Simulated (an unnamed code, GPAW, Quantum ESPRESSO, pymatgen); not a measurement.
# FeSe2 (Ferroselite): is the PBEsol cell converged?, part 2 of 2

The experiment: a structure determination of FeSe2 (Ferroselite) (doi:10.3390/cryst8070289, 2018; from the Crystallography Open Database) gives coordinates of symmetry Pnnm and, in the standard setting, a = 4.8040 Å, b = 5.7810 Å, c = 3.5817 Å; the temperature isn't stated. Of 2 other database entries left by a screen for date, conditions and known doubts (one for each paper, copies merged, outliers from papers on other subjects dropped), 2 agree within 0.3 % on the edges; their volumes differ by 0.0 to +0.2 %. The paper may order the axes otherwise. The calculations give a static lattice, without the thermal and zero-point expansion that the measured cell holds, so a cell somewhat smaller than measured can be the better one. Before PBEsol is judged against this, how far do numerical settings and the program move its result?

Plane-wave DFT relaxations.

So far. Step 3 (PBEsol, k-mesh 3×2×4): PBEsol, k-mesh 3×2×4: volume error -4.2 %, against -4.2 % for PBEsol; the edges move by 0.03 % at most. Step 4 (PBEsol, cutoff 600 eV): PBEsol, cutoff 600 eV: volume error -4.2 %, against -4.2 % for PBEsol; the edges move by 0.00 % at most.

## 5. PBEsol, no spin

Level of this step: DFT, PBEsol, plane waves, PAW files of the set soft_1, scalar-relativistic, no spin, cell and ions relaxed at zero pressure, no thermal or zero-point expansion; changed: nospin = true; PAW set soft_1 (unnamed code).

Spin polarisation is switched off, as a check that the run whose moments died equals one without spin.

input.yaml reads:

```yaml
crystal:
  lattice:
    - [4.804, 0.0, 0.0]
    - [0.0, 5.781, 0.0]
    - [0.0, 0.0, 3.5817]
  atoms:
    - { symbol: Fe, position: [0.0, 0.0, 0.0] }
    - { symbol: Fe, position: [0.5, 0.5, 0.5] }
    - { symbol: Se, position: [0.2135, 0.3692, 0.0] }
    - { symbol: Se, position: [0.7865, 0.6308, 0.0] }
    - { symbol: Se, position: [0.7135, 0.1308, 0.5] }
    - { symbol: Se, position: [0.2865, 0.8692, 0.5] }
kpoints:
  mp_grid: { grid: [6, 5, 8] }
scf:
  occupations: { method: fermi_dirac, width: 0.05 }
  max_iter: 80
hamiltonian:
  xc: pbesol
  pseudopotentials: { kind: paw, paw: { folder: soft_1 }, xc_functional: pbe }
relax:
  f_tol: 0.01
  max_steps: 30
  cell: { stress_tol: 0.02 }
output:
  forces: true
  stress: true
```

On the command line:

```console
dft run input.yaml --threads 4 --pin off --max-ram 10240MiB --backend cpu --events-out ev --progress --plain --runs-dir out
```

Numbers of over 12 decimals in the logs are rounded to 6 here.

The program printed:

```text
[...]
Crystal: 6 atoms, lattice volume = 99.471 Å³
Basis set: ecut = 420 eV, 1925 PW (Γ), exchange–correlation on 72×80×48 points (8 copies of the dense FFT grid, shifted against one another)
Bands: 58, of which v1, the nominal top of the filled ones, is band 48 counted from 1 (47 counted from 0)
Symmetry: 8 space group operations
[...]
k-points: 60 of 240
[...]
- [0, 5.688900, -8.279134386176456e-18]
    - [0, -5.1294543558152934e-18, 3.546358]
  atoms:
    - { symbol: Fe, position: [-2.708248557415914e-19, 0, 0] }
    - { symbol: Fe, position: [0.5, 0.500000, 0.500000] }
    - { symbol: Se, position: [0.218831, 0.366686, -2.2526243279925674e-19] }
    - { symbol: Se, position: [0.781169, 0.633314, 2.252624327992572e-19] }
    - { symbol: Se, position: [0.718831, 0.133314, 0.500000] }
    - { symbol: Se, position: [0.281169, 0.866686, 0.500000] }
[key lines of the parts left out:]
SCF converged after 7 iterations
Free energy (F): -30597.362866 eV
Fermi energy:    14.029172 eV
P = ⅓ Tr σ = 0.0040 GPa (0.040 kbar)
```

It took 9.3 s on 4 threads of AMD EPYC 9R45 (Zen 5), shared host; peak memory 0.68 GiB; 35 s of CPU time.

Conventional cell: a = 4.7218 Å (-1.71 %), b = 5.6889 Å (-1.59 %), c = 3.5464 Å (-0.99 %); volume 15.877 Å³ an atom.

PBEsol, no spin: volume error -4.2 %, against -4.2 % for PBEsol; the edges move by 0.00 % at most, and both runs are without moments.

## 6. PBEsol, k-mesh 8×6×10

This run takes the base input with another k-mesh, to see whether the cell has converged in Brillouin-zone sampling.

input.yaml reads:

```yaml
crystal:
  lattice:
    - [4.804, 0.0, 0.0]
    - [0.0, 5.781, 0.0]
    - [0.0, 0.0, 3.5817]
  atoms:
    - { symbol: Fe, position: [0.0, 0.0, 0.0], spin: 3.0 }
    - { symbol: Fe, position: [0.5, 0.5, 0.5], spin: 3.0 }
    - { symbol: Se, position: [0.2135, 0.3692, 0.0] }
    - { symbol: Se, position: [0.7865, 0.6308, 0.0] }
    - { symbol: Se, position: [0.7135, 0.1308, 0.5] }
    - { symbol: Se, position: [0.2865, 0.8692, 0.5] }
magnetization:
  spin_polarized: true
kpoints:
  mp_grid: { grid: [8, 6, 10] }
scf:
  occupations: { method: fermi_dirac, width: 0.05 }
hamiltonian:
  xc: pbesol
  pseudopotentials: { kind: paw, paw: { folder: soft_1 }, xc_functional: pbe }
relax:
  f_tol: 0.01
  max_steps: 60
  cell: { stress_tol: 0.02 }
output:
  forces: true
  stress: true
```

The program printed:

```text
[...]
Crystal: 6 atoms, lattice volume = 99.471 Å³
Basis set: ecut = 420 eV, 1925 PW (Γ), exchange–correlation on 72×80×48 points (8 copies of the dense FFT grid, shifted against one another)
Bands: 62, of which v1, the nominal top of the filled ones, is band 48 counted from 1 (47 counted from 0)
Symmetry: 8 space group operations
[...]
- [0, 5.688880, -8.280645630223825e-18]
    - [0, -5.13039066835715e-18, 3.546353]
  atoms:
    - { symbol: Fe, position: [0, 0, 0] }
    - { symbol: Fe, position: [0.5, 0.5, 0.5] }
    - { symbol: Se, position: [0.218830, 0.366683, -2.255123668164348e-19] }
    - { symbol: Se, position: [0.781170, 0.633317, 2.2551236681643497e-19] }
    - { symbol: Se, position: [0.718830, 0.133317, 0.5] }
    - { symbol: Se, position: [0.281170, 0.866683, 0.5] }
[key lines of the parts left out:]
SCF converged after 11 iterations
Magnetization: 0.0000 μB (48.0000 up, 48.0000 down)
Free energy (F): -30597.362898 eV
Fermi energy:    14.024377 eV
P = ⅓ Tr σ = 0.0040 GPa (0.040 kbar)
```

Wall time 48 s (4 threads); peak memory 1.3 GiB; 3.1 min of CPU time.

Conventional cell: a = 4.7218 Å (-1.71 %), b = 5.6889 Å (-1.59 %), c = 3.5463 Å (-0.99 %); volume 15.877 Å³ an atom; the starting moments died out.

PBEsol, k-mesh 8×6×10: volume error -4.2 %, against -4.2 % for PBEsol; the edges move by 0.00 % at most.

## 7. PBEsol (QE, GBRV)

PBEsol is run once more in Quantum ESPRESSO, as an independent check.

pw.in reads:

```
&control
  calculation = 'vc-relax'
  pseudo_dir = './'
  outdir = './tmp'
  disk_io = 'none'
  tstress = .true.
  tprnfor = .true.
  forc_conv_thr = 3.89e-04
  etot_conv_thr = 1.0e-4
  nstep = 60
/
&system
  ibrav = 0
  nat = 6
  ntyp = 2
  ecutwfc = 40
  ecutrho = 240
  occupations = 'smearing'
  smearing = 'fd'
  degauss = 0.00367
  nspin = 2
  starting_magnetization(1) = 0.60
/
&electrons
  conv_thr = 3.0e-08
  mixing_beta = 0.4
  electron_maxstep = 120
/
&ions
/
&cell
  press_conv_thr = 0.15
/
ATOMIC_SPECIES
  Fe 55.845 fe_pbesol_v1.5.uspp.F.UPF
  Se 78.971 se_pbesol_v1.uspp.F.UPF
CELL_PARAMETERS angstrom
  4.80400000 0.00000000 0.00000000
  0.00000000 5.78100000 0.00000000
  0.00000000 0.00000000 3.58170000
ATOMIC_POSITIONS crystal
  Fe 0.00000000 0.00000000 0.00000000
  Fe 0.50000000 0.50000000 0.50000000
  Se 0.21350000 0.36920000 0.00000000
  Se 0.78650000 0.63080000 0.00000000
  Se 0.71350000 0.13080000 0.50000000
  Se 0.28650000 0.86920000 0.50000000
K_POINTS automatic
  6 5 8 0 0 0
```

On the command line:

```console
OMP_NUM_THREADS=1 mpirun -n 4 pw.x -nk 4 -in pw.in > pw.x.log
```

The program printed:

```text
Program PWSCF v.7.5 starts

     This program is part of the open-source Quantum ESPRESSO suite
     for quantum simulation of materials; please cite
         "P. Giannozzi et al., J. Phys.:Condens. Matter 21 395502 (2009);
         "P. Giannozzi et al., J. Phys.:Condens. Matter 29 465901 (2017);
         "P. Giannozzi et al., J. Chem. Phys. 152 154105 (2020);
          URL
[...]
0.00000000   0.00000186   0.00000000            0.00        0.27        0.00
   0.00000000   0.00000000   0.00000199            0.00        0.00        0.29

     Message from routine punch:
     Nothing written, as per user request (disk_io='none')

     [... timings left out ...]
=------------------------------------------------------------------------------=
   JOB DONE.
=------------------------------------------------------------------------------=
[key lines of the parts left out:]
!    total energy              =    -673.81270589 Ry
total magnetization       =    -0.00 Bohr mag/cell
the Fermi energy is    12.0262 ev
convergence has been achieved in  13 iterations
```

Conventional cell: a = 4.7199 Å (-1.75 %), b = 5.6866 Å (-1.63 %), c = 3.5449 Å (-1.03 %); volume 15.858 Å³ an atom; the starting moments died out.

PBEsol (QE, GBRV): volume error -4.3 %, against -4.2 % for PBEsol; the edges move by 0.04 % at most.

## 8. Side by side

```csv
run,Δa (%),Δb (%),Δc (%),ΔV (%),largest atom shift from the start (Å),wall time
PBEsol,-1.71,-1.59,-0.99,-4.2,0.029,27 s
"PBEsol, k-mesh 3×2×4",-1.68,-1.58,-0.98,-4.2,0.028,6.8 s
"PBEsol, cutoff 600 eV",-1.71,-1.59,-0.99,-4.2,0.029,49 s
"PBEsol, no spin",-1.71,-1.59,-0.99,-4.2,0.029,9.3 s
"PBEsol, k-mesh 8×6×10",-1.71,-1.59,-0.99,-4.2,0.029,48 s
"PBEsol (QE, GBRV)",-1.75,-1.63,-1.03,-4.3,0.029,–
```

Shifts are changes of fractional coordinates times the final cell. The unnamed code times are on 4 threads of AMD EPYC 9R45 (Zen 5), shared host.

## 9. Results

* measured volume: 16.578 Å³ an atom
* PBEsol, base settings: 15.877 Å³ an atom (-4.2 %)
* range over the runs of the table: -4.3 to -4.2 %

**Reading.** Among the runs of the table, settings and programs move the PBEsol volume by 0.1 points at most (PBEsol (QE, GBRV)) and single edges by 0.04 %, against a volume error of -4.2 % in the base run. A denser mesh and a higher cutoff move no edge by more than 0.01 %. Across programs and their potentials the volume differs by -0.1 points (PBEsol (QE, GBRV)); their own cutoffs and meshes weren't tested, so this compares set-ups and not programs. Thermal and zero-point motion add to the measured volume, from a few tenths of a percent in stiff or open networks to a few percent in soft salts, soft metals and crystals of the lightest elements. A static lattice lacks it, so the fair target lies below the measured volume, by an amount that wasn't calculated. The other entries differ from the reference by up to 0.2 % in volume. The series held 20 more runs that this account leaves out, of which 6 used unsound settings on purpose and 2 others didn't finish. Their results may lie outside the ranges given here.

[Logs are printed without paths, hosts, clocks, repeated set-up lines and the standing remarks that a program may print on its own settings, such as how far it seeks lower states.]

[Hosts, paths, dates, database ids (printed as entryN), source tags and the programs' standing remarks are cut or masked in the printed files.]

[Quantum ESPRESSO's closing line is left out.]
